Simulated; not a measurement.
# Collinear magnetic orders of EuAl2Ga2, part 2 of 2

A self-consistent run ends on one state, which hangs on the start. Several orders of EuAl2Ga2 are therefore started and their energies compared.

Plane-wave spin-polarised DFT; first run at PBEsol with U = 6 eV on Eu f; each input names its own settings.

So far, largest site moment (μB): step 2 (start 1: ferro +) 6.93; step 3 (start 2: antiferro q=(0,0,1/2) +−) 6.92.

In doubt: couplings from runs with rigid moments are approximate, which bears on exchange couplings and what follows from them.

## Step 4: Order 3, typed as antiferro q=(0,1/2,0) +−

Level of this step: PBEsol with U = 6 eV on Eu f; plane-wave spin-polarised DFT, collinear, default PAW files, self-consistent single point.

A self-consistent run from these starting moments shows which magnetic state they lead to.

The cell is doubled to 10 atoms to hold this order.

This run holds the same structure in another cell (b 6.258 → 12.516 Å, c 12.516 → 6.258 Å).

Contents of input.yaml:

```yaml
crystal:
  lattice:
    - [-2.1361520742, 2.1361520742, 5.4806055178]
    - [4.2723041484, -4.2723041484, 10.9612110356]
    - [2.1361520742, 2.1361520742, -5.4806055178]
  atoms:
    - { symbol: Eu, position: [0.0, 0.0, 0.0], spin: 7.0 }
    - { symbol: Eu, position: [0.0, 0.5, 0.0], spin: -7.0 }
    - { symbol: Al, position: [0.75, 0.125, 0.5] }
    - { symbol: Al, position: [0.75, 0.625, 0.5] }
    - { symbol: Al, position: [0.25, 0.375, 0.5] }
    - { symbol: Al, position: [0.25, 0.875, 0.5] }
    - { symbol: Ga, position: [0.61412168, 0.30706084, 0.0] }
    - { symbol: Ga, position: [0.61412168, 0.80706084, 0.0] }
    - { symbol: Ga, position: [0.38587832, 0.19293916, 0.0] }
    - { symbol: Ga, position: [0.38587832, 0.69293916, 0.0] }
magnetization:
  spin_polarized: true
kpoints:
  mp_grid: { grid: [14, 7, 14] }
hamiltonian:
  xc: pbesol
  hubbard:
    sites: [{ species: Eu, l: f, u_eff: 6.0 }]
    projectors: ortho-atomic
scf:
  occupations: { method: fermi_dirac, width: 0.1 }
  lower_state_search: "off"
checkpoint:
  write: ground.run
  compress: false
  write_wavefunctions: false
  write_every: 100000
```

Run with:

```sh
$ dft run input.yaml --threads 4 --pin off --max-ram 8192MiB --backend cpu --events-out ev --progress --plain --runs-dir out
```

Numbers of over 12 decimals in the logs are rounded to 6 here.

Output:

```text
[...]
Crystal: 10 atoms, lattice volume = 200.070 Å³
Basis set: ecut = 420 eV, 3925 PW (Γ), FFT grids on a1+a3, a2+2a3, a3
Bands: 68, of which v1, the nominal top of the filled ones, is band 49 counted from 1 (48 counted from 0)
Symmetry: 4 space group operations
[...]
k-points: 372 of 1372
[...]
Starting moments: Σ|m| = 14 μB on 2 of 10 sites
[...]
Free energy (F): -34403.588504 eV
[...]
Internal energy: -34403.483790 eV  (E = F + TS)
E sigma→0 (E₀):  -34403.536147 eV
Entropy (-TS):   -0.104714 eV (-10.471 meV/atom)
Fermi energy:    10.177316 eV
[...]
Occupation matrices written to <dir>
[key lines of the parts left out:]
SCF converged after 17 iterations
Magnetization: 0.0000 μB (49.0000 up, 49.0000 down)
```

Wall time 2.4 min (4 threads of Intel Xeon Platinum 8223CL at 3.00GHz (Skylake/Cascade Lake), shared host); peak memory 6.5 GiB.

Site moment by atom:

| atom | site moment (μB) |
| --- | --- |
| Eu1 | 6.92 |
| Eu2 | -6.92 |
| Al3 | 0.00 |
| Al4 | 0.00 |
| Al5 | 0.00 |
| Al6 | 0.00 |
| Ga7 | 0.00 |
| Ga8 | 0.00 |
| Ga9 | 0.00 |
| Ga10 | 0.00 |

The run ends antiferromagnetic, with moments up to 6.92 μB, 0.526 meV an atom above the first run in free energy.

## Step 5: Run 4 (antiferro q=(1/2,1/2,1/2) +−)

The density is converged from the given moments; the state reached depends on that start.

The cell is doubled to 10 atoms to hold this order.

This run holds the same structure in another cell (a 6.258 → 12.516 Å, b 12.516 → 10.961 Å, c 6.258 → 4.272 Å, α 140.1 → 90.0°, β 140.1 → 70.0°, γ 57.7 → 28.9°).

input.yaml, the sections that differ from step 4:

```yaml
crystal:
  lattice:
    - [-4.2723041484, 4.2723041484, 10.9612110356]
    - [0.0, 0.0, 10.9612110356]
    - [0.0, 4.2723041484, 0.0]
  atoms:
    - { symbol: Eu, position: [0.0, 0.0, 0.0], spin: 7.0 }
    - { symbol: Eu, position: [0.5, 0.0, 0.0], spin: -7.0 }
    - { symbol: Al, position: [0.0, 0.25, 0.5] }
    - { symbol: Al, position: [0.5, 0.25, 0.5] }
    - { symbol: Al, position: [0.5, 0.75, 0.5] }
    - { symbol: Al, position: [0.0, 0.75, 0.5] }
    - { symbol: Ga, position: [0.0, 0.61412168, 0.0] }
    - { symbol: Ga, position: [0.5, 0.61412168, 0.0] }
    - { symbol: Ga, position: [0.0, 0.38587832, 0.0] }
    - { symbol: Ga, position: [0.5, 0.38587832, 0.0] }
kpoints:
  mp_grid: { grid: [7, 14, 14] }
# magnetization, hamiltonian, scf, checkpoint: as in step 4
```

Output:

```text
[...]
Crystal: 10 atoms, lattice volume = 200.070 Å³
Basis set: ecut = 420 eV, 3901 PW (Γ)
Bands: 68, of which v1, the nominal top of the filled ones, is band 49 counted from 1 (48 counted from 0)
Symmetry: 16 space group operations
[...]
k-points: 144 of 1372
[...]
Starting moments: Σ|m| = 14 μB on 2 of 10 sites
[...]
Free energy (F): -34403.594476 eV
[...]
Internal energy: -34403.488874 eV  (E = F + TS)
E sigma→0 (E₀):  -34403.541675 eV
Entropy (-TS):   -0.105602 eV (-10.560 meV/atom)
Fermi energy:    10.170561 eV
[...]
Occupation matrices written to <dir>
[key lines of the parts left out:]
SCF converged after 15 iterations
Magnetization: 0.0000 μB (49.0000 up, 49.0000 down)
```

The job ended after 52 s (4 threads; peak memory 3.2 GiB; 3.4 min of CPU time).

The run ends antiferromagnetic, with moments up to 6.93 μB, 0.0712 meV an atom below the first run in free energy.

## Step 6: Ranking

Lowest of the starts tried; no proof of the ground state. Ranking, by row:

| typed order | final state | order kept | energy over the lowest (meV an atom) | energy (meV a magnetic atom) | largest moment (μB) | net moment (μB a cell) | atoms |
| --- | --- | --- | --- | --- | --- | --- | --- |
| antiferro q=(1/2,1/2,1/2) +- | antiferromagnetic | yes | 0 | 0 | 6.927 | 0 | 10 |
| ferro + | ferromagnetic | yes | 0.071 | 0.356 | 6.925 | 7.074 | 5 |
| antiferro q=(0,1/2,0) +- | antiferromagnetic | yes | 0.597 | 2.986 | 6.923 | 0 | 10 |
| antiferro q=(0,0,1/2) +- | antiferromagnetic | yes | 0.705 | 3.524 | 6.922 | 0 | 10 |

## Step 7: Check by the couplings

Couplings from a run on the lowest state (rigid moments), the nearest shells, then any above a tenth of the largest J:

| pair | distance (Å) | mean J (meV) | range within the shell (meV) |
| --- | --- | --- | --- |
| Eu–Eu | 4.27 | 0.435 | 0 |
| Eu–Eu | 6.04 | 0.107 | 0 |
| Eu–Eu | 6.26 | 0.0300 | 0 |
| Eu–Eu | 8.54 | -0.00525 | 0 |
| Eu–Eu | 8.70 | 0.0145 | 0 |
| Eu–Eu | 9.55 | -0.00276 | 0 |
| Eu–Eu | 10.59 | -0.101 | 0 |

With E = −Σ J e·e over ordered pairs, summed pair by pair out to 10.96 Å, the orders cost (meV a magnetic atom):

| typed order | self-consistent | from the couplings |
| --- | --- | --- |
| antiferro q=(1/2,1/2,1/2) +- | 0.0 | 0.0 |
| ferro + | 0.4 | 0.7 |
| antiferro q=(0,1/2,0) +- | 3.0 | 2.8 |
| antiferro q=(0,0,1/2) +- | 3.5 | 3.8 |

## Step 8: Outcome

* lowest state found: antiferromagnetic (typed antiferro q=(1/2,1/2,1/2) +−)
* largest site moment in that state: 6.93 μB
* net moment a cell in that state: 0 μB
* next state: ferromagnetic, 0.356 meV a magnetic atom higher

What this shows: Of the runs that finished, the antiferromagnetic state from the start «antiferro q=(1/2,1/2,1/2) +−» lies lowest, with moments up to 6.93 μB, 0.36 meV a magnetic atom below the next, a ferromagnetic state. The two lowest states lie so close that the mesh, the functional or spin–orbit coupling could swap them. The moments on Eu change by no more than 1 % between the orders, so they keep their size. The couplings rank the orders as the self-consistent runs do; the largest miss is 0.313 meV, on an order at 0.356 meV. These are free energies at a smearing of 0.1 eV; extrapolated to zero width the step to the next state is 0.178 meV a magnetic atom.

Caveats: Only free energies at a smearing of 0.1 eV are compared; with states at the Fermi level the differences shift at zero width. Only 4 distinct end states were reached, which is no proof of the ground state: further patterns and wavevectors are not in the ranking. The cell is a computed entry of a database, at its computed volume; whether it is the phase that this substance takes at low temperature was not checked, so the results belong to this structure alone. The program's own search for lower states was off in the run that this rests on. The 4f shell is half filled, so it carries no orbital moment to first order.

[Logs and program files are shortened in this print: banners, set-up blocks, solver, clock and traceback lines can be left out without a mark of their own.]

[Logs are printed without paths, hosts, clocks, repeated set-up lines and the standing remarks that a program may print on its own settings, such as how far it seeks lower states.]

[Hosts, paths, dates, database ids (printed as entryN), source tags and the programs' standing remarks are cut or masked in the printed files.]

[Where a cell is said to come from a database of computed structures, the database is the Materials Project.]
